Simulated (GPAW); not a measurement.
AlAs (F-43m): refractive index against wavelength

The refractive index of AlAs (F-43m) below the direct gap (1.87 eV on the mesh) is read from one computed spectrum, n = √(Re ε).

Cell: a, b, c = 4.003, 4.003, 4.003 Å (primitive vectors), 2 atoms.

Method: GPAW 26.7.0, LDA, RPA, k-mesh 11×11×11, local fields up to 50 eV, Lorentzian half width 0.15 eV.

Launch of the response step: `OMP_NUM_THREADS=1 python df.py`. The run took 51 s, its band step included, on 1 thread of Arm Neoverse V1 (shared host).

| wavelength (nm) | photon energy E (eV) | n |
| --- | --- | --- |
| 3000 | 0.413 | 3.0528 |
| 2000 | 0.620 | 3.0711 |
| 1550 | 0.800 | ? |
| 1310 | 0.946 | 3.1179 |
| 1064 | 1.165 | 3.1641 |

In the single-oscillator model n² − 1 = E₀E_d/(E₀² − E²), so 1/(n² − 1) = E₀/E_d − E²/(E₀E_d) is linear in E².

Working, on the rows shown:

| x = E² (eV²) | y = 1/(n² − 1) |
| --- | --- |
| 0.170801 | 0.120198 |
| 0.384302 | 0.118601 |
| 0.895757 | 0.114662 |
| 1.35784 | 0.110969 |

Means: x̄ = 0.70218, ȳ = 0.11611. Σ(x − x̄)(y − ȳ) = -0.006615, Σ(x − x̄)² = 0.8508. Slope = -0.006615 / 0.8508 = -0.007776; intercept = ȳ − slope · x̄ = 0.12157. Turned back into n, the line misses the rows shown by at most 0.00073.

Q: Predict the last column of the withheld row from the fit.

A: At x = 0.63984 the line gives y = 0.11659, that is 3.0947. The run gave 3.0940, so the interpolation is off by 0.00066, 0.6 % of the range in the table.

Refitted with all rows, the slope is -0.007779 and the intercept 0.12158. These give E₀ = √(intercept/−slope) = 3.95 eV and E_d = E₀/intercept = 32.5 eV; E₀ is 2.1 times the direct gap. The electronic limit at long wavelengths, without lattice vibrations, is n = √(1 + 1/intercept) = 3.037. Excitons are left out; LDA gaps are as a rule too small. The values come from a sum over the points of one k-mesh and carry its error, which grows as the direct gap shrinks. Spin-orbit coupling is left out.
